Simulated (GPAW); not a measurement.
# Bands by layer and vacuum level of the (110) face of hcp Be (28-atom slab), part 2 of 5

How far below the vacuum do the levels of the (110) face of hcp Be (28-atom slab) lie, and where along the normal do they sit?

GPAW 26.7.0; DFT, PBEsol, PAW datasets of GPAW, plane waves, scalar-relativistic.

So far, work function, upper face (eV): step 2 (relaxation) 3.98.

### 3. Bands by layer

The main run: bands along the zone's path, each state's share in the top and middle regions, the DOS and the planar potential.

run.py

```python
import json
import numpy as np
from ase import Atoms
from ase.parallel import paropen
from gpaw import GPAW, PW, FermiDirac, Mixer, MixerDif, setup_paths

setup_paths.insert(0, '.')
atoms = Atoms(['Be', 'Be', 'Be', 'Be', 'Be', 'Be', 'Be', 'Be', 'Be', 'Be', 'Be', 'Be', 'Be', 'Be', 'Be', 'Be', 'Be', 'Be', 'Be', 'Be', 'Be', 'Be', 'Be', 'Be', 'Be', 'Be', 'Be', 'Be'],
              cell=[[3.5842, 0.0, 0.0], [0.0, 3.958256, 0.0], [0.0, 0.0, 28.85445]],
              scaled_positions=[[0.75, 0.337977, 0.751902], [0.25, 0.662023, 0.751902], [0.75, 0.840859, 0.71741], [0.25, 0.159141, 0.71741], [0.75, 0.333295, 0.677234], [0.25, 0.666705, 0.677234], [0.75, 0.834968, 0.637513], [0.25, 0.165032, 0.637513], [0.75, 0.333333, 0.599001], [0.25, 0.666667, 0.599001], [0.75, 0.833333, 0.559401], [0.25, 0.166667, 0.559401], [0.75, 0.333333, 0.5198], [0.25, 0.666667, 0.5198], [0.75, 0.833333, 0.4802], [0.25, 0.166667, 0.4802], [0.75, 0.333333, 0.440599], [0.25, 0.666667, 0.440599], [0.75, 0.833333, 0.400999], [0.25, 0.166667, 0.400999], [0.75, 0.334968, 0.362487], [0.25, 0.665032, 0.362487], [0.75, 0.833295, 0.322765], [0.25, 0.166705, 0.322765], [0.75, 0.340859, 0.28259], [0.25, 0.659141, 0.28259], [0.75, 0.837977, 0.248098], [0.25, 0.162023, 0.248098]],
              pbc=(True, True, True))
params = dict(mode=PW(420),
              xc='PBEsol',
              kpts={'size': (10, 10, 1), 'gamma': True},
              occupations=FermiDirac(0.05),
              nbands=-20,
              maxiter=200,
              txt='gs.txt',
              mixer=Mixer(0.05, 8, 80))
atoms.calc = calc = GPAW(**params)
atoms.get_potential_energy()
ef = calc.get_fermi_level()
nk, ns = len(calc.get_ibz_k_points()), calc.get_number_of_spins()
out = dict(free=atoms.get_potential_energy(force_consistent=True), ef=ef, nel=calc.get_number_of_electrons(), cell=atoms.cell[:], frac=atoms.get_scaled_positions(wrap=False),
           eig=[[calc.get_eigenvalues(k, s) for k in range(nk)] for s in range(ns)], forces=atoms.get_forces(apply_constraint=False))
out['v'] = calc.get_electrostatic_potential().mean(axis=(0, 1))
out['site_potential'] = calc.get_atomic_electrostatic_potentials()
dos = calc.dos(shift_fermi_level=False)
e = ef + np.arange(-30, 12, 0.05)
out['e'], out['dos'] = e - ef, dos.raw_dos(e, width=0.15)
kpts = [[0.5, 0.0, 0.0], [0.45, 0.0, 0.0], [0.4, 0.0, 0.0], [0.35, 0.0, 0.0], ..., [0.5, 0.0625, 0.0]]  # list cut here
bands = calc.fixed_density(kpts=kpts, symmetry='off', txt='bands.txt', convergence={'bands': -5})
out['band_e'] = [[bands.get_eigenvalues(k, s) for k in range(len(kpts))] for s in range(ns)]
bands.write('bands.gpw', mode='all')
with paropen('out.json', 'w') as f:
    json.dump(out, f, default=lambda a: a.tolist())
```

On the command line:

```sh
$ gpaw-setup -f PBEsol Be > setup.log
$ OMP_NUM_THREADS=1 mpirun -n 4 gpaw python run.py > run.log
```

Log:

```text
__  _  _
 | _ |_)|_||  |
 |__||  | ||/\| - 26.7.0

units:  Angstrom and eV
cores:  4
OpenMP: True

Versions:

Paths:

Git-hashes:

OMP_NUM_THREADS: 1

Environment variables:
  GPAW_CPUPY:          False
  GPAW_DEBUG:          False
  GPAW_MPI_BACKEND:    cgpaw
  GPAW_MPI_OPTIONS:    None
  GPAW_NO_C_EXTENSION: False
  GPAW_NO_GPU_MPI:     False
  GPAW_TRACE:          False
  GPAW_USE_GPUS:       False

Input parameters:
  mode=PW(ecut=420.0),
  kpts=MonkhorstPack(size=(10, 10, 1), gamma=True),
  maxiter=200,
  mixer=Pulay(name='pulay', nmaxold=8, beta=0.05, weight=80, sigma=0.015, g_ss=None),
  nbands=-20,
  occupations=Occupations(name='fermi-dirac', width=0.05, fixmagmom=False),
  xc=XC(name='PBEsol')

Diagonalizing LCAO Hamiltonian
Converting LCAO to pw mode
   .--------.
  /|        |
 * |        |
 | |        |
 | |        |
 | |        |
 | |        |
 | |        |
 | |        |
 | | Be     |
 | |    Bee |
 | |        |
 | |Bee     |
 | |    Bee |
 | |Be      |
 | | Be Be  |
 | |     Be |
 | |Bee     |
 | |    Be  |
 | |     Be |
 | |Bee     |
 | |    Bee |
 | |        |
 | |Bee     |
 | |    Bee |
 | |Be      |
 | | Be Be  |
 | |     Be |
 | |Be      |
 | |        |
 | |        |
 | |        |
 | |        |
 | |        |
 | |        |
 | .--------.
 |/        /
 *--------*

Atoms  # Å, Bohr magnetons
|    | symbol |        x |        y |         z |    initial magnetic moments |
|----|--------|----------|----------|-----------|-----------------------------|
|  0 |     Be | 2.688150 | 1.337799 | 21.695719 | ( 0.0000,  0.0000,  0.0000) |
|  1 |     Be | 0.896050 | 2.620457 | 21.695719 | ( 0.0000,  0.0000,  0.0000) |
|  2 |     Be | 2.688150 | 3.328335 | 20.700471 | ( 0.0000,  0.0000,  0.0000) |
|  3 |     Be | 0.896050 | 0.629921 | 20.700471 | ( 0.0000,  0.0000,  0.0000) |
|  4 |     Be | 2.688150 | 1.319267 | 19.541215 | ( 0.0000,  0.0000,  0.0000) |
|  5 |     Be | 0.896050 | 2.638989 | 19.541215 | ( 0.0000,  0.0000,  0.0000) |
|  6 |     Be | 2.688150 | 3.305017 | 18.395087 | ( 0.0000,  0.0000,  0.0000) |
|  7 |     Be | 0.896050 | 0.653239 | 18.395087 | ( 0.0000,  0.0000,  0.0000) |
|  8 |     Be | 2.688150 | 1.319417 | 17.283844 | ( 0.0000,  0.0000,  0.0000) |
|  9 |     Be | 0.896050 | 2.638839 | 17.283844 | ( 0.0000,  0.0000,  0.0000) |
| 10 |     Be | 2.688150 | 3.298545 | 16.141208 | ( 0.0000,  0.0000,  0.0000) |
| 11 |     Be | 0.896050 | 0.659711 | 16.141208 | ( 0.0000,  0.0000,  0.0000) |
| 12 |     Be | 2.688150 | 1.319417 | 14.998543 | ( 0.0000,  0.0000,  0.0000) |
| 13 |     Be | 0.896050 | 2.638839 | 14.998543 | ( 0.0000,  0.0000,  0.0000) |
| 14 |     Be | 2.688150 | 3.298545 | 13.855907 | ( 0.0000,  0.0000,  0.0000) |
| 15 |     Be | 0.896050 | 0.659711 | 13.855907 | ( 0.0000,  0.0000,  0.0000) |
[...]
| 20 |     Be | 2.688150 | 1.325889 | 10.459363 | ( 0.0000,  0.0000,  0.0000) |
| 21 |     Be | 0.896050 | 2.632367 | 10.459363 | ( 0.0000,  0.0000,  0.0000) |
| 22 |     Be | 2.688150 | 3.298395 |  9.313207 | ( 0.0000,  0.0000,  0.0000) |
| 23 |     Be | 0.896050 | 0.659861 |  9.313207 | ( 0.0000,  0.0000,  0.0000) |
| 24 |     Be | 2.688150 | 1.349207 |  8.153979 | ( 0.0000,  0.0000,  0.0000) |
| 25 |     Be | 0.896050 | 2.609049 |  8.153979 | ( 0.0000,  0.0000,  0.0000) |
| 26 |     Be | 2.688150 | 3.316927 |  7.158731 | ( 0.0000,  0.0000,  0.0000) |
| 27 |     Be | 0.896050 | 0.641329 |  7.158731 | ( 0.0000,  0.0000,  0.0000) |

Unit cell  # Å
| periodic |        x |        y |         z |   lengths |    angles |
|----------|----------|----------|-----------|-----------|-----------|
|      yes | 3.584200 | 0.000000 |  0.000000 |  3.584200 | 90.000000 |
|      yes | 0.000000 | 3.958256 |  0.000000 |  3.958256 | 90.000000 |
|      yes | 0.000000 | 0.000000 | 28.854450 | 28.854450 | 90.000000 |

Number of symmetries: 2
Symmetry operations  # r_c * U_cc + t_c -> r_c
|   | kind |            matrix            |
|---|------|------------------------------|
| 0 |  E   |  1, 0, 0,  0, 1, 0,  0, 0, 1 |
| 1 |  C2  | -1, 0, 0,  0,-1, 0,  0, 0, 1 |

BZ-sampling:
  Number of BZ points: 100
  Number of IBZ points: 52

  Monkhorst-Pack size: [10, 10, 1]
  Monkhorst-Pack shift: [0.05, 0.05, 0.0]

K-points  # in reciprocal-cell coordinates
|     |                                coordinates |     weight |
|-----|--------------------------------------------|------------|
|   0 | (  0.00000000,   0.00000000,   0.00000000) | 0.01000000 |
|   1 | (  0.00000000,   0.10000000,   0.00000000) | 0.02000000 |
|   2 | (  0.00000000,   0.20000000,   0.00000000) | 0.02000000 |
|   3 | (  0.00000000,   0.30000000,   0.00000000) | 0.02000000 |
|   4 | (  0.00000000,   0.40000000,   0.00000000) | 0.02000000 |
|   5 | (  0.00000000,   0.50000000,   0.00000000) | 0.01000000 |
|   6 | (  0.10000000,  -0.40000000,   0.00000000) | 0.02000000 |
|   7 | (  0.10000000,  -0.30000000,   0.00000000) | 0.02000000 |
|   8 | (  0.10000000,  -0.20000000,   0.00000000) | 0.02000000 |
|   9 | (  0.10000000,  -0.10000000,   0.00000000) | 0.02000000 |
| ... |                                            |            |
|  51 | (  0.50000000,   0.50000000,   0.00000000) | 0.01000000 |

Plane wave coefficients: 8086
Cutoff: 420.0 eV

Spin-components: 1 (collinear spins)
Bands:           48
Projectors:      140
Spin-degeneracy: 2
Datatype:        complex128

  Storage: CPU
  Wave functions: 317_371_392 bytes (79_342_848 per core)
  Projectors: 277_699_968 bytes (69_424_992 per core)

Parallelization:
  kpt:    4
  domain: 1
  band:   1

Density:
  Valence electrons: 56.0
  Components: 1
  Grid points: [ 18  20 140]
  Charge: 0.0  # |e|

Potential:
  Grid points: [ 18  20 140]

species:
  Be:
    name:    Beryllium
    Z:       4.0
    valence: 2
    core:    2
    charge:  0.0  # [|e|]
    compensation charges:
      type: gauss
      rc: 0.25  # [Å]
      lmax: 2
    cutoffs:
      filter: 1.42  # [Å]
      core: 1.77  # [Å]
    projectors
    | kind |    occ | energy [eV] | rcut [Å] |
    |------|--------|-------------|----------|
    |   2s |  2.000 |      -5.543 |    0.794 |
    |   2p |  0.000 |      -1.968 |    0.794 |
    |    s |        |      21.668 |    0.794 |
    |    p |        |      25.243 |    0.794 |
    |    d |        |       0.000 |    0.794 |

    Using partial waves for Be as LCAO basis

Reference energy: -11074.743021  # eV

eigensolver:
  PPCG
  Converge bands: occupied
  niter=2

density mixing:
  Pulay-Mixer
  Linear mixing parameters: 0.05
  Old densities: 8
  Fourier metric: weight=80, sigma=0.015

occupation numbers:
  Fermi-Dirac:
    width: 0.0500  # eV

poisson solver:
  ecut: 3360.0  # eV

xc functional:
  name: PBEsol with 2 nearest neighbor stencil

Initialization done in: 4.553 s

convergence criteria:
- Maximum [total energy] change in last 3 cyles: 0.0005 eV / valence electron
- Maximum integral of absolute [dens]ity change: 0.0001 electrons / valence electron
- Maximum integral of absolute [eigenst]ate change: 4e-08 eV^2 / valence electron
maximum number of iterations: 200

SCF iterations
|iter     |     time |      energy | eigst |  dens |
|---------|----------|-------------|-------|-------|
|iter:   1|       0s | -109.339734 | +0.22 |       |
|iter:   2|       4s | -108.432862 | -1.12 | -1.04 |
|iter:   3|       8s | -107.934498 | -2.52 | -1.08 |
|iter:   4|      11s | -107.222470 | -2.13 | -1.13 |
|iter:   5|      15s | -107.103528 | -2.50 | -1.28 |
|iter:   6|      19s | -107.141657 | -3.28 | -1.51 |
|iter:   7|      23s | -107.188532 | -3.21 | -1.63 |
|iter:   8|      26s | -107.192113 | -4.17 | -1.94 |
|iter:   9|      30s | -107.211182c| -4.02 | -2.02 |
|iter:  10|      34s | -107.211148c| -5.38 | -2.53 |
|iter:  11|      37s | -107.209877c| -4.76 | -2.59 |
|iter:  12|      41s | -107.210591c| -5.14 | -2.71 |
|iter:  13|      45s | -107.210615c| -6.59 | -3.22 |
|iter:  14|      49s | -107.210678c| -6.92 | -3.25 |
|iter:  15|      52s | -107.210704c| -6.98 | -3.49 |
|iter:  16|      56s | -107.210705c| -7.74c| -3.81 |
|iter:  17|      58s | -107.210704c| -7.74c| -3.92 |
|iter:  18|      60s | -107.210704c| -7.59c| -4.05c|

Converged in 18 steps
SCF loop duration: 63.088 s (3.505 s/step)
Energy contributions relative to reference atoms: (reference = -11074.743021)

Energy contributions:
  Kinetic:          75.994049
  Coulomb:         -32.241816
  Zero:              0.021357
  External:          0.000000
  Xc:             -150.971583
  Entropy:          -0.025422
  Spinorbit:         0.000000
  ----------------------------
  Free energy:    -107.223416
  Extrapolated:   -107.210704

dipole moment: (0.000132, 0.000146, 0.001104)  # |e|*Ang

Fermi level: 2.252
Eigenvalues  # (at kpt = [0.000, 0.000, 0.000])
| band index |      eig [eV] | occ [0-2] |
|------------|---------------|-----------|
|          0 |        -8.894 |     2.000 |
|        ... |               |           |
|         20 |        -0.078 |     2.000 |
|         21 |         0.532 |     2.000 |
|         22 |         0.693 |     2.000 |
|         23 |         0.935 |     2.000 |
|         24 |         1.269 |     2.000 |
|         25 |         1.470 |     2.000 |
|         26 |         2.140 |     1.808 |
|         27 |         2.227 |     1.245 |
|         28 |         2.328 |     0.362 |
|         29 |         2.955 |     0.000 |
|         30 |         3.176 |     0.000 |
|         31 |         3.349 |     0.000 |
|         32 |         3.444 |     0.000 |
|         33 |         3.496 |     0.000 |
|         34 |         3.605 |     0.000 |
|         35 |         3.679 |     0.000 |
|        ... |               |           |
|         47 |         6.980 |     0.000 |

No gap
No difference between direct/indirect transitions

Forces  # eV/Ang
|        x |        y |        z |
|----------|----------|----------|
| -0.00000 | -0.00356 | -0.00208 |  # Be   0
|  0.00000 |  0.00356 | -0.00208 |  # Be   1
| -0.00000 | -0.02525 | -0.00821 |  # Be   2
|  0.00000 |  0.02525 | -0.00821 |  # Be   3
| -0.00000 |  0.00852 |  0.01601 |  # Be   4
|  0.00000 | -0.00852 |  0.01601 |  # Be   5
| -0.00000 | -0.01237 |  0.01905 |  # Be   6
|  0.00000 |  0.01237 |  0.01905 |  # Be   7
| -0.00000 |  0.08034 | -0.12370 |  # Be   8
|  0.00000 | -0.08034 | -0.12370 |  # Be   9
| -0.00000 | -0.01271 | -0.03862 |  # Be  10
|  0.00000 |  0.01271 | -0.03862 |  # Be  11
| -0.00000 |  0.00682 | -0.01001 |  # Be  12
|  0.00000 | -0.00682 | -0.01001 |  # Be  13
|  0.00000 |  0.00681 |  0.01002 |  # Be  14
| -0.00000 | -0.00681 |  0.01002 |  # Be  15
[...]
| -0.00000 | -0.01241 | -0.01913 |  # Be  20
|  0.00000 |  0.01241 | -0.01913 |  # Be  21
|  0.00000 |  0.00853 | -0.01576 |  # Be  22
| -0.00000 | -0.00853 | -0.01576 |  # Be  23
|  0.00000 | -0.02526 |  0.00812 |  # Be  24
| -0.00000 |  0.02526 |  0.00812 |  # Be  25
| -0.00000 | -0.00359 |  0.00198 |  # Be  26
|  0.00000 |  0.00359 |  0.00198 |  # Be  27

Force computation time: 1.249  # s
```

Run time: 1.8 min. Hardware: 4 MPI ranks of AMD EPYC 9R45, shared host; 7.3 min of CPU time.

Numbers from this step:

- free energy: -107.2234 eV
- Fermi energy: 2.252 eV
- work function, upper face: 4.018 eV
- work function, lower face: 4.018 eV
- DOS at the Fermi level: 3.156 states/eV/cell

A(k,E), total over k along the path and E. Zero: Fermi level.

Values in eV⁻¹, 12 rows by 16 columns, each cell a mean:
```
2.0 5.3 2.8 3.9 2.4 3.7 3.9 2.1 4.4 4.5 3.6 4.0 4.0 4.0 5.2 2.9
7.9 4.4 2.1 2.7 6.4 7.0 7.1 7.3 6.1 2.7 2.3 1.9 1.2 1.5 2.7 7.5
3.7 1.8 1.1 2.8 3.3 3.9 5.9 4.8 2.8 1.9 2.2 2.7 3.5 3.2 3.1 4.2
1.1 2.0 3.7 3.3 3.5 3.5 4.1 4.4 2.9 0.3 0.2 0.2 0.2 0.2 0.2 0.5
3.3 4.2 3.5 3.5 3.6 3.6 3.0 3.9 3.9 1.8 0.2 0.1 0.1 0.2 0.4 2.5
4.6 4.4 4.2 4.1 3.9 4.0 2.5 3.7 5.6 5.4 2.9 0.7 0.4 1.2 4.1 4.5
5.2 4.8 5.1 4.9 4.8 2.6 3.0 2.7 3.0 5.6 4.2 3.9 4.1 3.9 4.5 5.5
3.6 3.9 3.3 3.5 4.0 3.9 2.2 0.6 0.4 3.0 4.8 4.0 3.6 4.7 5.4 4.4
1.6 1.9 3.3 4.7 3.7 2.7 1.7 1.8 2.1 2.1 4.9 4.8 4.5 5.2 3.7 1.0
1.8 1.9 2.7 1.1 0.7 2.0 2.1 1.6 1.9 2.1 3.5 5.8 5.4 5.5 2.2 2.1
1.9 2.5 1.7 0.9 1.1 1.7 2.1 1.9 1.4 2.0 2.4 5.5 7.0 3.6 2.3 2.1
2.4 2.5 1.1 1.0 1.0 1.1 2.5 2.1 2.1 2.2 2.7 3.9 5.7 3.3 2.6 2.1
```
Columns: k along the path (Å⁻¹) from 0 to 3.34 (not evenly spaced); rows upwards: E (eV) from -7.7 to 2.76.

A(k,E), top over k along the path and E. Zero: Fermi level.

Ten even steps from '0' (0.04 eV⁻¹) to '9' (2.48 eV⁻¹), each cell a mean:
```
2105401242542334310033312211111121432
0176210022025554202451111111222224510
6752211124545796575644443100000000276
6521111113454346745544324566677887556
3311000143212345344211245555654332443
2112114521232344422000000000000000002
0101364112133323345400000000000000000
0134312333312330243340000000000000000
3443432222343213342444000000000000033
6433243334345321225566610000000002766
2454534444432322331133486310000267322
6435444544330234323356534777999843466
4432334334444111110003432134221123434
1233222444433320000000343421012334321
3002333222222123210012466422222355433
0110123342222210223332113353235431000
0112111101112100000000014524442442110
2110232000001222101111210363646300112
0111111111111221111100002247464221000
2012200000000011210001220245653201222
0221111000000022112221013233633233100
3222000011111001221123322322122331223
```
Columns: k along the path (Å⁻¹) from 0 to 3.34 (not evenly spaced); rows upwards: E (eV) from -7.7 to 2.76.

A(k,E), middle over k along the path and E. Zero: Fermi level.

Ten even steps from '_' (0.03 eV⁻¹) to '@' (4.73 eV⁻¹), each cell a mean:
```
::..__::==::::====..____::::::::....____--++++--==++----::--------..--::::
____--##--::____==::__..::::::::..__::--@@::..----::====**++++====**%%..__
++##%%--........--++====--==--::::++==%%::....______________________==##++
**++::............==####******##%%****--..______________________......++**
--::..__________..::::::::--====------..____________________________..::--
..__..........::....::::::::--++::....__________________________________..
__..____........::--..::::::::::::::--::__________________________________
____......__..--::....__::::::__--::::::::________________________________
::::::::------........--::==..::::==..--::..__________________________::::
==--::--::--::::::::::::--..::..::::**==++==::______________________::--==
..::------::--::--::--::::::......::::==::--::::..______________....::::..
--::::--::--::--::--::--__..::::::::..::++--==--......__........__--====--
--====--======--======::::__..::..________==::----..__________..====--::--
--==--::......::--::::::..::::______________--::==++==--..::==**==--::==--
::__..----::::::..::::----::__..__________..==--------==**++----====**::::
__....__..------++--::........______........__==::::==::::::==--::==______
__....::____..::......::......________________..##==::------::--**::....__
..__..__::::::__________....::::........::::::::..++==::==--==++____......
__..........::..........::::..............______..--++++--==++::::..______
..__..::..::______________::........______......__..==**==**==::__........
__::....::..________________--::..........____..::..::==%%--::..::::..____
::....--________..........____......__....::::....::::==--==::::::....::::
```
Columns: k along the path (Å⁻¹) from 0 to 3.34 (not evenly spaced); rows upwards: E (eV) from -7.7 to 2.76.

[end of part 2 of 5]

[Logs are printed without paths, hosts, clocks, repeated set-up lines and the standing remarks that a program may print on its own settings, such as how far it seeks lower states.]

[Hosts, paths, dates, database ids (printed as entryN), source tags and the programs' standing remarks are cut or masked in the printed files.]

[Maps of the electrostatic potential energy from the unnamed code leave out the sawtooth potential of an applied field or a dipole correction, so their vacuum need not be flat; work functions include it.]
